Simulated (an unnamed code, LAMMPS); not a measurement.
**What do other settings change for liquid Zn38Se23S15 at 2420 K (76 atoms)?**

Density of this cell: 4.69 g/cm³. The cell holds 76 atoms: 38 Zn, 23 Se and 15 S. Cell: a = 11.922 Å, b = 11.922 Å, c = 11.922 Å, α = 90.0°, β = 90.0°, γ = 90.0°. 76 atoms (38 Zn, 23 Se, 15 S) placed at random at 4.69 g/cm³, melted at 2500 K for 10 ps at fixed volume with the Stillinger-Weber II-VI potential (Zhou et al., Phys. Rev. B 88, 085309 (2013)). Snapshot at the end of a hold of 5 ps at 2420 K and fixed volume.

Geometry: as built.

Reference run: Kohn-Sham DFT, PBE, PAW (set soft_2, large core), plane waves (unnamed code), cutoff 420 eV, Γ point, gaussian smearing of 0.025 eV.

```
r.m.s. force component                           : 0.8115 eV/Å
pressure                                         : -1.087 GPa
spacing of highest filled and lowest empty level : 0.0234 eV
SCF cycles                                       : 21
time                                             : 30 s on 8 threads of Arm Neoverse V1, shared host
```

**Question.** The same geometry is run again with each of these changes. How far do the results move, and how long does each run take?
- functional PBEsol
- k-mesh 2×2×2
- accuracy high
- support functions medium
- own harder PAW set (660 eV)
- dispersion D3(BJ)
- support functions low
- cutoff 600 eV
- scf.eigensolver.kind = "davidson"

Differences are against the plane-wave reference (Kohn-Sham DFT, PBE, PAW (set soft_2, large core), plane waves), whose r.m.s. force component is 0.811 eV/Å. Energies are set beside the reference only for runs with its functional, potentials and electron count. The program adds a Pulay correction for the finite basis to its stress, so pressure follows the cutoff otherwise than in a code without one. Times are for 8 threads of Arm Neoverse V1, shared host. The reference's time includes ELF and grids, which some other runs skip.

```
                              run  Δ force, r.m.s. (meV/Å)  share of r.m.s. force (%)  Δ energy (meV/atom)  Δ pressure (GPa)  cycles     time  host memory (GiB)
                        reference                        -                          -                    -                 -      21     30 s                2.3
                functional PBEsol                     60.5                       7.45                    -             -3.12      21     28 s                2.3
                     k-mesh 2×2×2                     99.2                       12.2                -6.03           -0.0557      19  4.5 min                 12
                    accuracy high                    0.013                     0.0016                    0                 0      27     35 s                2.4
         support functions medium                    0.738                     0.0909                -1.61            0.0062      17     98 s                2.7
      own harder PAW set (660 eV)                     1.95                      0.240                    -            0.0086      24  1.9 min                6.2
                dispersion D3(BJ)                     8.23                       1.01                    -             -2.29      21     28 s                2.3
            support functions low                    0.797                     0.0983                -1.61            0.0068      15     85 s                2.7
                    cutoff 600 eV                    0.497                     0.0612                -1.37           -0.0078      22     44 s                3.5
scf.eigensolver.kind = "davidson"                    0.009                     0.0012                    0                 0      22     48 s                2.3
```

Among the changes of functional, dispersion, potentials or spin set against this reference, functional PBEsol moves the forces most, by 60 meV/Å r.m.s. (7.5 %). Among numerical settings the force difference runs from 0.009 meV/Å (scf.eigensolver.kind = "davidson") to 99 meV/Å (k-mesh 2×2×2). The tighter setting k-mesh 2×2×2 moves forces by 12 %, so the reference isn't converged in that respect. At 76 atoms the fastest of the runs at a preset level, support functions low, takes roughly 2.8 times the time of plane waves (whose run also made extra analyses, so the like-for-like ratio is larger), in 15 SCF cycles against 21. Differences between support functions and plane waves include what basis error the plane-wave run still has. 

[Logs are printed without paths, hosts, clocks, repeated set-up lines and the standing remarks that a program may print on its own settings, such as how far it seeks lower states.]

[Hosts, paths, dates, database ids (printed as entryN), source tags and the programs' standing remarks are cut or masked in the printed files.]
